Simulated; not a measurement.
## Magnetic state of SrMn2P2 from several starts

Does SrMn2P2 prefer parallel or opposed moments?

Calculated with an electronic-structure code; PBEsol; plane-wave spin-polarised DFT, collinear, PAW, self-consistent single point; PAW set soft_1.

**1. The starting structure**

It takes space group P-3m1 (No. 164, trigonal). The conventional cell has a = 3.852 Å, b = 3.852 Å, c = 7.126 Å, α = 90.00°, β = 90.00°, γ = 120.00°. Nearest to Sr lie 6 P at 3.06 Å. Nearest to Mn lie 4 P at 2.27 to 2.32 Å. Nearest to P lie 4 Mn at 2.27 to 2.32 Å and 3 Sr at 3.06 Å. Farther neighbours are not listed.

**2. Start 1: ferro ++**

The first start has every moment pointing the same way.

input.yaml reads:

```yaml
crystal:
  lattice:
    - [3.8517263772, 0.0, 0.0]
    - [-1.9258631886, 3.3356928911, 0.0]
    - [0.0, 0.0, 7.125747]
  atoms:
    - { symbol: Sr, position: [0.0, 0.0, 0.0] }
    - { symbol: Mn, position: [0.66666667, 0.33333333, 0.387774], spin: 3.5 }
    - { symbol: Mn, position: [0.33333333, 0.66666667, 0.612226], spin: 3.5 }
    - { symbol: P, position: [0.66666667, 0.33333333, 0.705941] }
    - { symbol: P, position: [0.33333333, 0.66666667, 0.294059] }
magnetization:
  spin_polarized: true
kpoints:
  mp_grid: { grid: [12, 12, 6] }
hamiltonian:
  xc: pbesol
  pseudopotentials: { kind: paw, paw: { folder: soft_1 }, xc_functional: pbe }
scf:
  occupations: { method: fermi_dirac, width: 0.1 }
  lower_state_search: "off"
checkpoint:
  write: ground.run
  compress: false
  write_wavefunctions: false
  write_every: 100000
```

Started as:

```console
$ dft run input.yaml --threads 4 --pin off --max-ram 8192MiB --backend cpu --events-out ev --progress --plain --runs-dir out
```

Numbers of over 12 decimals in the logs are rounded to 6 here.

The program printed:

```text
Engine: dft, aarch64-unknown-linux-gnu
Pseudopotentials: kind: paw
Pseudopotential: Sr, paw, valence charge 10, recommended cutoff 420 eV (normal), soft_1/Sr.paw
Pseudopotential: Mn, paw, valence charge 15, recommended cutoff 420 eV (normal), soft_1/Mn.paw
Pseudopotential: P, paw, valence charge 5, recommended cutoff 420 eV (normal), soft_1/P.paw
Functional definition: PBEsol
  exchange = pbesol_x
  correlation = pbesol_c
Crystal: 5 atoms, lattice volume = 91.553 Å³
Basis set: ecut = 420 eV, 1811 PW (Γ)
Bands: 35, of which v1, the nominal top of the filled ones, is band 25 counted from 1 (24 counted from 0)
Symmetry: 12 space group operations
Space group: P-3m1 (ITA 164), of the structure as read, at distance tolerance 4.5e-5 Å
Magnetic group: BNS 164.85 (UNI 1315), of the structure as read, at distance tolerance 4.5e-5 Å
k-points: 100 of 864
Non-local potential: Sr, projectors of the file, l = 0: 3, l = 1: 2, l = 2: 2
Non-local potential: Mn, projectors of the file, l = 0: 3, l = 1: 2, l = 2: 3, l = 3: 1
Non-local potential: P, projectors of the file, l = 0: 2, l = 1: 2, l = 2: 1
PAW form: soft (Blöchl's): semilocal exchange-correlation on the pseudo side does not see the compensation charge
PAW frozen core: Sr, regenerated for the run's functional, and the local potential with it (the file was generated under x = pbe(κ = 0.804, μ = 0.219515), c = pbe(β = 0.066725))
PAW frozen core: Mn, regenerated for the run's functional, and the local potential with it (the file was generated under x = pbe(κ = 0.804, μ = 0.219515), c = pbe(β = 0.066725))
PAW frozen core: P, regenerated for the run's functional, and the local potential with it (the file was generated under x = pbe(κ = 0.804, μ = 0.219515), c = pbe(β = 0.066725))
PAW one-centre angular grid: Sr, 110 points (default); XC on 64 Gauss nodes
PAW one-centre angular grid: Mn, 590 points (default); XC on 64 Gauss nodes
PAW one-centre angular grid: P, 110 points (default); XC on 64 Gauss nodes
Initial density: superposition of atomic densities (chi_scale 0.1, normalization cell, long waves kept (reshape's long-wave potential 0.15 eV rms))
Starting moments: Σ|m| = 7 μB on 2 of 5 sites
Initial wavefunctions: pseudopotential atomic-orbital guess
Functional: x = pbesol(κ = 0.804, μ = 0.123457), c = pbesol(β = 0.046)
SCF iter   1: F=—  HF=-12713.330958 eV  |F-HF|=—  |Δ(HF+E_count)|=         —  Δρ=4.29e-2 (↑4.29e-2 ↓2.80e-2)  dr2=3.91e0  dr2_m=8.05e-1  M=5.359 μB ∫|m|=5.952 μB  β_m=0.30  ethr=3.10e-3  ⟨swp⟩=9.6  Hψ=39542  notcnv=0
preconditioner: auto → Kerker (q_TF=auto, 2.467 Å⁻¹)  [metal: Δε(μ)=0.002 eV  Ē_g=9.436 eV  σ=0.100 eV  W_gap=0.01  n_scr=22 (ndim 8)  ℏωp=22.0 eV  f_vac=0.000  D(μ)=4.90/eV (n_scr^D=36)]
spin=Collinear: Kerker preconditioning applied to the charge; magnetization (m = ρ↑ − ρ↓) channel mixes plain (no charge-response kernel on spin).
SCF iter   2: F=—  HF=-12713.080736 eV  |F-HF|=—  |Δ(HF+E_count)|=   2.50e-1  Δρ=3.72e-2 (↑2.78e-2 ↓3.72e-2)  dr2=1.64e0  dr2_m=7.39e-1  M=5.289 μB ∫|m|=5.933 μB  β_m=0.30  ethr=3.10e-3  ⟨swp⟩=2.7  Hψ=10318  notcnv=0  defer=163
Mixer restart at iter 2: flushing history
spin-set hold released at iteration 2 (the charge has settled, or the pull on large starting moments outlasts its swing): the magnetisation degrees of freedom join the quasi-Newton model from the next iteration; the mixer history was flushed
SCF iter   3: F=—  HF=-12713.057228 eV  |F-HF|=—  |Δ(HF+E_count)|=   2.35e-2  Δρ=3.06e-2 (↑2.63e-2 ↓3.06e-2)  dr2=1.06e0  dr2_m=5.89e-1  M=5.085 μB ∫|m|=5.741 μB  β_m=0.42  ethr=3.10e-3  ⟨swp⟩=2.0  Hψ=8241  notcnv=0  defer=163
SCF iter   4: F=—  HF=-12713.145189 eV  |F-HF|=—  |Δ(HF+E_count)|=   8.80e-2  Δρ=2.39e-2 (↑5.98e-3 ↓2.39e-2)  dr2=7.35e-1  dr2_m=8.89e-2  M=4.501 μB ∫|m|=5.165 μB  β_m=0.48  ethr=2.11e-3  ⟨swp⟩=3.7  Hψ=10638  notcnv=0  defer=169
SCF iter   5: F=—  HF=-12713.079764 eV  |F-HF|=—  |Δ(HF+E_count)|=   6.54e-2  Δρ=9.16e-3 (↑9.16e-3 ↓4.09e-3)  dr2=7.71e-2  dr2_m=1.41e-2  M=4.119 μB ∫|m|=4.722 μB  β_m=0.67  ethr=1.47e-3  ⟨swp⟩=3.2  Hψ=12436  notcnv=0  defer=184
SCF iter   6: F=—  HF=-12713.084214 eV  |F-HF|=—  |Δ(HF+E_count)|=   4.45e-3  Δρ=5.31e-3 (↑5.31e-3 ↓1.31e-3)  dr2=1.90e-2  dr2_m=6.69e-3  M=4.099 μB ∫|m|=4.664 μB  β_m=0.83  ethr=1.54e-4  ⟨swp⟩=2.1  Hψ=10477  notcnv=0  defer=186
SCF iter   7: F=—  HF=-12713.085326 eV  |F-HF|=—  |Δ(HF+E_count)|=   1.11e-3  Δρ=7.93e-4 (↑7.93e-4 ↓4.41e-4)  dr2=4.29e-4  dr2_m=2.32e-4  M=4.022 μB ∫|m|=4.554 μB  β_m=0.90  ethr=3.79e-5  ⟨swp⟩=2.5  Hψ=10185  notcnv=0  defer=185
SCF iter   8: F=—  HF=-12713.085529 eV  |F-HF|=—  |Δ(HF+E_count)|=   2.02e-4  Δρ=5.92e-4 (↑3.79e-4 ↓5.92e-4)  dr2=1.10e-3  dr2_m=1.45e-5  M=4.005 μB ∫|m|=4.535 μB  β_m=0.90  ethr=8.58e-7  ⟨swp⟩=2.3  Hψ=12306  notcnv=0  defer=185
SCF iter   9: F=—  HF=-12713.085452 eV  |F-HF|=—  |Δ(HF+E_count)|=   7.63e-5  Δρ=1.02e-4 (↑6.70e-5 ↓1.02e-4)  dr2=4.99e-5  dr2_m=7.59e-7  M=3.998 μB ∫|m|=4.527 μB  β_m=0.85  ethr=8.58e-7  ⟨swp⟩=1.7  Hψ=7738  notcnv=0  defer=185
SCF iter  10: F=—  HF=-12713.085451 eV  |F-HF|=—  |Δ(HF+E_count)|=   1.89e-6  Δρ=5.22e-5 (↑5.22e-5 ↓3.33e-5)  dr2=4.97e-6  dr2_m=5.21e-7  M=3.996 μB ∫|m|=4.525 μB  β_m=0.93  ethr=9.98e-8  ⟨swp⟩=2.0  Hψ=8230  notcnv=0  defer=186
SCF iter  11: F=—  HF=-12713.085451 eV  |F-HF|=—  |Δ(HF+E_count)|=   4.02e-7  Δρ=1.37e-5 (↑1.37e-5 ↓8.50e-6)  dr2=5.73e-7  dr2_m=1.28e-8  M=3.996 μB ∫|m|=4.524 μB  β_m=0.96  ethr=9.94e-9  ⟨swp⟩=2.2  Hψ=9327  notcnv=0  defer=185
SCF iter  12: F=—  HF=-12713.085451 eV  |F-HF|=—  |Δ(HF+E_count)|=   5.96e-8  Δρ=6.82e-6 (↑6.82e-6 ↓5.65e-6)  dr2=1.88e-7  dr2_m=6.66e-10  M=3.996 μB ∫|m|=4.524 μB  β_m=0.98  ethr=1.15e-9  ⟨swp⟩=1.4  Hψ=7200  notcnv=0  defer=186
SCF iter  13: F=-12713.085451 eV  HF=-12713.085451 eV  |F-HF|=2.66e-9  |Δ(HF+E_count)|=   7.20e-9  Δρ=1.17e-6 (↑8.79e-7 ↓1.17e-6)  dr2=5.45e-9  dr2_m=4.21e-11  M=3.996 μB ∫|m|=4.524 μB  ethr=2.00e-10  ⟨swp⟩=2.7  Hψ=13380  notcnv=0
SCF 1 converged in 13 iterations: F = -12713.085451 eV  dr2 = 5.45e-9
  greatest PAW one-centre occupation: 1.000 electrons in one spin orbital (limit 2), on the Mn atom at site 2 (counted from 0), in its partial waves of l = 0
SCF converged after 13 iterations
Magnetization: 3.9958 μB (26.9979 up, 23.0021 down)
Absolute magnetization: 4.5248 μB (∫|ρ↑−ρ↓|, with the PAW one-centre terms)
Spin contamination: 0.1438 ħ² per cell (⟨S²⟩ above its minimum at these occupations)
Per-site moments (μB) at R_I (Å): [(-0.00150463, 1.260383), (1.910627, 0.935211), (1.910627, 0.935211), (-0.080624, 0.935211), (-0.080624, 0.935211)]
Free energy (F): -12713.085451 eV
Harris-Foulkes:  -12713.085451 eV  (|F-HF|=2.66e-9)
Internal energy: -12712.966590 eV  (E = F + TS)
E sigma→0 (E₀):  -12713.026021 eV
Entropy (-TS):   -0.118861 eV (-23.772 meV/atom)
Fermi energy:    10.767417 eV
--- Per-component energies (eV) ---
  E_band       = -615.878941
  E_kinetic    = 1013.777121
  E_local      = -6884.285700  (includes V_loc(G=0)·N_el)
  E_nonlocal   = 1217.660019
  E_hartree    = 2676.874940
  E_xc         = -537.586217
  E_vxc        = -559.492068  (∫ρ·V_xc dr)
  E_paw        = -6322.079104  (= ΣΔE_a)
  E_vpaw       = -757.283412  (= ΣTr[D̂ρ^β])
  E_aug_tail   = 0.000177  (compensation charges beyond the density's cutoff)
  E_ewald      = -3877.893667
  E_core_change = 0.565841  (= ΣΔE_core)
  E_smearing   = -0.118861  (= −TS)
  E_closure    = -0.000000  (closes the sum)
  Σ components = -12713.085451   (vs F -12713.085451, Δ=0.00e0)
```

The job ended after 11 s (4 threads of Arm Neoverse V1, shared host; peak memory 0.68 GiB; 40 s of CPU time).

In the SCF lines HF is the Harris–Foulkes energy and dr2 the Hartree energy of the density residual, in eV; the loop may stop once dr2 is under the threshold and the program's other checks hold. Hψ counts applications of the Hamiltonian.

Site moment by atom:

| atom | site moment (μB) |
| --- | --- |
| Sr1 | 0.00 |
| Mn2 | 1.91 |
| Mn3 | 1.91 |
| P4 | -0.08 |
| P5 | -0.08 |

The run ends ferromagnetic, with moments up to 1.91 μB.

**3. Start 2: antiferro +−**

Opposed moments come next; the k mesh has the same density, so that energies compare.

Edit input.yaml of step 2 so:

```diff
@@ -8,3 +8,3 @@
     - { symbol: Mn, position: [0.66666667, 0.33333333, 0.387774], spin: 3.5 }
-    - { symbol: Mn, position: [0.33333333, 0.66666667, 0.612226], spin: 3.5 }
+    - { symbol: Mn, position: [0.33333333, 0.66666667, 0.612226], spin: -3.5 }
     - { symbol: P, position: [0.66666667, 0.33333333, 0.705941] }
```

The program printed:

```text
[...]
Crystal: 5 atoms, lattice volume = 91.553 Å³
Basis set: ecut = 420 eV, 1811 PW (Γ)
Bands: 35, of which v1, the nominal top of the filled ones, is band 25 counted from 1 (24 counted from 0)
Symmetry: 6 space group operations
[...]
k-points: 100 of 864 (time reversal used)
[...]
Starting moments: Σ|m| = 7 μB on 2 of 5 sites
Starting magnetic order: antiferromagnet; an inversion exchanges its spin sublattices: spin-degenerate at every k-point
[...]
SCF iter   1: F=—  HF=-12713.720839 eV  |F-HF|=—  |Δ(HF+E_count)|=         —  Δρ=2.60e-2 (↑2.60e-2 ↓2.60e-2)  dr2=3.84e0  dr2_m=2.55e-1  M=-0.000 μB ∫|m|=6.472 μB  β_m=0.30  ethr=3.10e-3  ⟨swp⟩=9.1  Hψ=40654  notcnv=0  defer=23
[...]
SCF iter  16: F=-12713.175751 eV  HF=-12713.175751 eV  |F-HF|=2.60e-10  |Δ(HF+E_count)|=   3.11e-9  Δρ=2.86e-7 (↑2.86e-7 ↓2.50e-7)  dr2=3.23e-10  dr2_m=8.02e-12  M=-0.000 μB ∫|m|=5.794 μB  ethr=1.64e-10  ⟨swp⟩=1.0  Hψ=14645  notcnv=0
SCF 1 converged in 16 iterations: F = -12713.175751 eV  dr2 = 3.23e-10
[...]
SCF converged after 16 iterations
an eigenvalue changed by more than its tolerance at an iteration that met the thresholds in force, so the SCF went on 1 time: the last check found none over its tolerance
Magnetization: -0.0000 μB (25.0000 up, 25.0000 down)
Absolute magnetization: 5.7949 μB (∫|ρ↑−ρ↓|, with the PAW one-centre terms)
[...]
Per-site moments (μB) at R_I (Å): [(1.448760527021611e-8, 1.260383), (2.440433, 0.935211), (-2.440434, 0.935211), (0.024998, 0.935211), (-0.024998, 0.935211)]
Free energy (F): -12713.175751 eV
[...]
Internal energy: -12713.055115 eV  (E = F + TS)
E sigma→0 (E₀):  -12713.115433 eV
Entropy (-TS):   -0.120636 eV (-24.127 meV/atom)
Fermi energy:    10.869434 eV
[...]
```

It took 23 s on 4 threads; peak memory 0.7 GiB; 90 s of CPU time.

Site moment by atom:

| atom | site moment (μB) |
| --- | --- |
| Sr1 | 0.00 |
| Mn2 | 2.44 |
| Mn3 | -2.44 |
| P4 | 0.02 |
| P5 | -0.02 |

The run ends antiferromagnetic, with moments up to 2.44 μB, 18.1 meV an atom below the first run in free energy.

**4. Start 3: antiferro q=(0,1/2,1/2) +−−+**

Wavevectors q are in fractions of the reciprocal vectors of the first cell as typed.

The cell is doubled to 10 atoms to hold this order.

input.yaml, the sections that differ from step 3:

```yaml
crystal:
  lattice:
    - [3.8517263772, 0.0, 0.0]
    - [-3.8517263772, 6.6713857822, 0.0]
    - [-1.9258631886, 3.3356928911, 7.125747]
  atoms:
    - { symbol: Sr, position: [0.0, 0.0, 0.0] }
    - { symbol: Sr, position: [0.0, 0.5, 0.0] }
    - { symbol: Mn, position: [0.66666667, 0.972779665, 0.387774], spin: 3.5 }
    - { symbol: Mn, position: [0.66666667, 0.472779665, 0.387774], spin: -3.5 }
    - { symbol: Mn, position: [0.33333333, 0.027220335, 0.612226], spin: -3.5 }
    - { symbol: Mn, position: [0.33333333, 0.527220335, 0.612226], spin: 3.5 }
    - { symbol: P, position: [0.66666667, 0.813696165, 0.705941] }
    - { symbol: P, position: [0.66666667, 0.313696165, 0.705941] }
    - { symbol: P, position: [0.33333333, 0.186303835, 0.294059] }
    - { symbol: P, position: [0.33333333, 0.686303835, 0.294059] }
kpoints:
  mp_grid: { grid: [12, 12, 12] }
# magnetization, hamiltonian, scf, checkpoint: as in step 3
```

The program printed:

```text
[...]
Crystal: 10 atoms, lattice volume = 183.106 Å³
Basis set: ecut = 420 eV, 3595 PW (Γ)
Bands: 69, of which v1, the nominal top of the filled ones, is band 50 counted from 1 (49 counted from 0)
Symmetry: 4 space group operations
[...]
k-points: 476 of 1728
[...]
Starting moments: Σ|m| = 14 μB on 4 of 10 sites
[...]
Free energy (F): -25426.092350 eV
[...]
Internal energy: -25425.783473 eV  (E = F + TS)
E sigma→0 (E₀):  -25425.937912 eV
Entropy (-TS):   -0.308877 eV (-30.888 meV/atom)
Fermi energy:    10.811682 eV
[...]
[key lines of the parts left out:]
SCF converged after 13 iterations
Magnetization: 0.0000 μB (50.0000 up, 50.0000 down)
```

Wall time 2.4 min (4 threads); peak memory 5.4 GiB; 8.9 min of CPU time.

Site moment by atom:

| atom | site moment (μB) |
| --- | --- |
| Sr1 | 0.00 |
| Sr2 | 0.00 |
| Mn3 | 2.13 |
| Mn4 | -2.13 |
| Mn5 | -2.13 |
| Mn6 | 2.13 |
| P7 | -0.01 |
| P8 | 0.01 |
| P9 | 0.01 |
| P10 | -0.01 |

The run ends antiferromagnetic, with moments up to 2.13 μB, 7.86 meV an atom above the first run in free energy.

**5. Run 4 (antiferro q=(0,1/2,0) +−−+)**

The density is converged from the given moments; the state reached depends on that start.

This order needs a doubled cell of 10 atoms.

This run holds the same structure in another cell (c 8.100 → 7.126 Å, α 61.6 → 90.0°, β 103.8 → 90.0°).

input.yaml, the sections that differ from step 4:

```yaml
crystal:
  lattice:
    - [3.8517263772, 0.0, 0.0]
    - [-3.8517263772, 6.6713857822, 0.0]
    - [0.0, 0.0, 7.125747]
  atoms:
    - { symbol: Sr, position: [0.0, 0.0, 0.0] }
    - { symbol: Sr, position: [0.0, 0.5, 0.0] }
    - { symbol: Mn, position: [0.66666667, 0.166666665, 0.387774], spin: 3.5 }
    - { symbol: Mn, position: [0.66666667, 0.666666665, 0.387774], spin: -3.5 }
    - { symbol: Mn, position: [0.33333333, 0.333333335, 0.612226], spin: -3.5 }
    - { symbol: Mn, position: [0.33333333, 0.833333335, 0.612226], spin: 3.5 }
    - { symbol: P, position: [0.66666667, 0.166666665, 0.705941] }
    - { symbol: P, position: [0.66666667, 0.666666665, 0.705941] }
    - { symbol: P, position: [0.33333333, 0.333333335, 0.294059] }
    - { symbol: P, position: [0.33333333, 0.833333335, 0.294059] }
kpoints:
  mp_grid: { grid: [12, 6, 6] }
# magnetization, hamiltonian, scf, checkpoint: as in step 4
```

The program printed:

```text
[...]
Crystal: 10 atoms, lattice volume = 183.106 Å³
Basis set: ecut = 420 eV, 3581 PW (Γ)
Bands: 69, of which v1, the nominal top of the filled ones, is band 50 counted from 1 (49 counted from 0)
[... 1 set-up line left out ...]
[...]
k-points: 134 of 432
[...]
Starting moments: Σ|m| = 14 μB on 4 of 10 sites
[...]
Free energy (F): -25426.094785 eV
[...]
Internal energy: -25425.783623 eV  (E = F + TS)
E sigma→0 (E₀):  -25425.939204 eV
Entropy (-TS):   -0.311163 eV (-31.116 meV/atom)
Fermi energy:    10.808138 eV
[...]
[key lines of the parts left out:]
SCF converged after 13 iterations
Magnetization: 0.0000 μB (50.0000 up, 50.0000 down)
```

Elapsed: 40 s, on 4 threads; peak memory 1.9 GiB.

The run ends antiferromagnetic, with moments up to 2.14 μB, 7.61 meV an atom above the first run in free energy.

**6. Run 5 (antiferro q=(0,0,1/2) +−+−)**

A self-consistent run from these starting moments shows which magnetic state they lead to.

This order needs a doubled cell of 10 atoms.

This run holds the same structure in another cell (b 7.703 → 3.852 Å, c 7.126 → 14.251 Å).

input.yaml, the sections that differ from step 5:

```yaml
crystal:
  lattice:
    - [3.8517263772, 0.0, 0.0]
    - [-1.9258631886, 3.3356928911, 0.0]
    - [0.0, 0.0, 14.251494]
  atoms:
    - { symbol: Sr, position: [0.0, 0.0, 0.0] }
    - { symbol: Sr, position: [0.0, 0.0, 0.5] }
    - { symbol: Mn, position: [0.66666667, 0.33333333, 0.193887], spin: 3.5 }
    - { symbol: Mn, position: [0.66666667, 0.33333333, 0.693887], spin: -3.5 }
    - { symbol: Mn, position: [0.33333333, 0.66666667, 0.306113], spin: 3.5 }
    - { symbol: Mn, position: [0.33333333, 0.66666667, 0.806113], spin: -3.5 }
    - { symbol: P, position: [0.66666667, 0.33333333, 0.3529705] }
    - { symbol: P, position: [0.66666667, 0.33333333, 0.8529705] }
    - { symbol: P, position: [0.33333333, 0.66666667, 0.1470295] }
    - { symbol: P, position: [0.33333333, 0.66666667, 0.6470295] }
kpoints:
  mp_grid: { grid: [12, 12, 3] }
# magnetization, hamiltonian, scf, checkpoint: as in step 5
```

The program printed:

```text
[...]
Crystal: 10 atoms, lattice volume = 183.106 Å³
Basis set: ecut = 420 eV, 3587 PW (Γ)
Bands: 69, of which v1, the nominal top of the filled ones, is band 50 counted from 1 (49 counted from 0)
[... 1 set-up line left out ...]
[...]
k-points: 50 of 432
[...]
Starting moments: Σ|m| = 14 μB on 4 of 10 sites
[...]
Free energy (F): -25426.199332 eV
[...]
Internal energy: -25425.966284 eV  (E = F + TS)
E sigma→0 (E₀):  -25426.082808 eV
Entropy (-TS):   -0.233047 eV (-23.305 meV/atom)
Fermi energy:    10.758678 eV
[...]
[key lines of the parts left out:]
SCF converged after 13 iterations
Magnetization: 0.0000 μB (50.0000 up, 50.0000 down)
```

Wall time 13 s (4 threads); peak memory 1.1 GiB; 52 s of CPU time.

The run ends antiferromagnetic, with moments up to 1.93 μB, 2.84 meV an atom below the first run in free energy.

**7. Energies of the orders**

Lowest of the starts tried; no proof of the ground state. Ranking, by row:

| typed order | final state | order kept | energy over the lowest (meV an atom) | energy (meV a magnetic atom) | largest moment (μB) | net moment (μB a cell) | atoms |
| --- | --- | --- | --- | --- | --- | --- | --- |
| antiferro +- | antiferromagnetic | yes | 0 | 0 | 2.44 | 0 | 5 |
| antiferro q=(0,0,1/2) +-+- | antiferromagnetic | yes | 15.22 | 38.04 | 1.934 | 0 | 10 |
| ferro ++ | ferromagnetic | yes | 18.06 | 45.15 | 1.911 | 3.996 | 5 |
| antiferro q=(0,1/2,0) +--+ | antiferromagnetic | yes | 25.67 | 64.18 | 2.136 | 0 | 10 |
| antiferro q=(0,1/2,1/2) +--+ | antiferromagnetic | yes | 25.91 | 64.79 | 2.134 | 0 | 10 |

**8. Do the couplings give these energies?**

Couplings from a run on the lowest state (constrained moments), for some of the shells:

| pair | distance (Å) | mean J (meV) | range within the shell (meV) |
| --- | --- | --- | --- |
| Mn–Mn | 2.74 | -17.9 | 0 |
| Mn–Mn | 3.85 | -4.47 | 0 |
| Mn–Mn | 4.73 | 4.30 | 0 |
| Mn–Mn | 5.96 | -0.870 | 0 |
| Mn–Mn | 6.10 | -1.31 | 0 |
| Mn–Mn | 6.67 | 0.0213 | 0 |
| Mn–Mn | 7.09 | -0.384 | 0 |
| Mn–Mn | 7.13 | -0.613 | 0 |

With E = −Σ J e·e over ordered pairs, summed pair by pair out to 11.85 Å, the orders cost (meV a magnetic atom):

| typed order | self-consistent | from the couplings |
| --- | --- | --- |
| antiferro +- | 0.0 | 0.0 |
| antiferro q=(0,0,1/2) +-+- | 38.0 | 93.9 |
| ferro ++ | 45.1 | 107.2 |
| antiferro q=(0,1/2,0) +--+ | 64.2 | -12.4 |
| antiferro q=(0,1/2,1/2) +--+ | 64.8 | -13.3 |

**9. Summary of results**

* lowest state found: antiferromagnetic (typed antiferro +−)
* largest site moment in that state: 2.44 μB
* net moment a cell in that state: 0 μB
* next state: antiferromagnetic, 38.0 meV a magnetic atom higher

Of the runs that finished, the antiferromagnetic state from the start «antiferro +−» lies lowest, with moments up to 2.44 μB, 38 meV a magnetic atom below the next, another antiferromagnetic state. A coupling run on the lowest state with moments reads a negative rotation (-27 meV a cell at q = (0.00, -0.50, -0.50) of its cell, a point of a coarse mesh), so another order, collinear or not, may lie lower; for orders in the ranking the self-consistent energies outweigh this reading. The couplings rank the orders otherwise than the self-consistent runs; why was not tested.

Caveats: The k meshes of the cells are not all equivalent, which blurs small differences. Only free energies at a smearing of 0.1 eV are compared; with states at the Fermi level the differences shift at zero width. Only the starts of this study were tried, which is no proof of the ground state: further patterns and wavevectors are not in the ranking. The cell is a computed entry of a database, at its computed volume; whether it is the phase that this substance takes at low temperature was not checked, so the results belong to this structure alone. The program's own search for lower states was off in the run that this rests on.

[Logs and program files are shortened in this print: banners, set-up blocks, solver, clock and traceback lines can be left out without a mark of their own.]

[Logs are printed without paths, hosts, clocks, repeated set-up lines and the standing remarks that a program may print on its own settings, such as how far it seeks lower states.]

[Hosts, paths, dates, database ids (printed as entryN), source tags and the programs' standing remarks are cut or masked in the printed files.]

[Where a cell is said to come from a database of computed structures, the database is the Materials Project.]
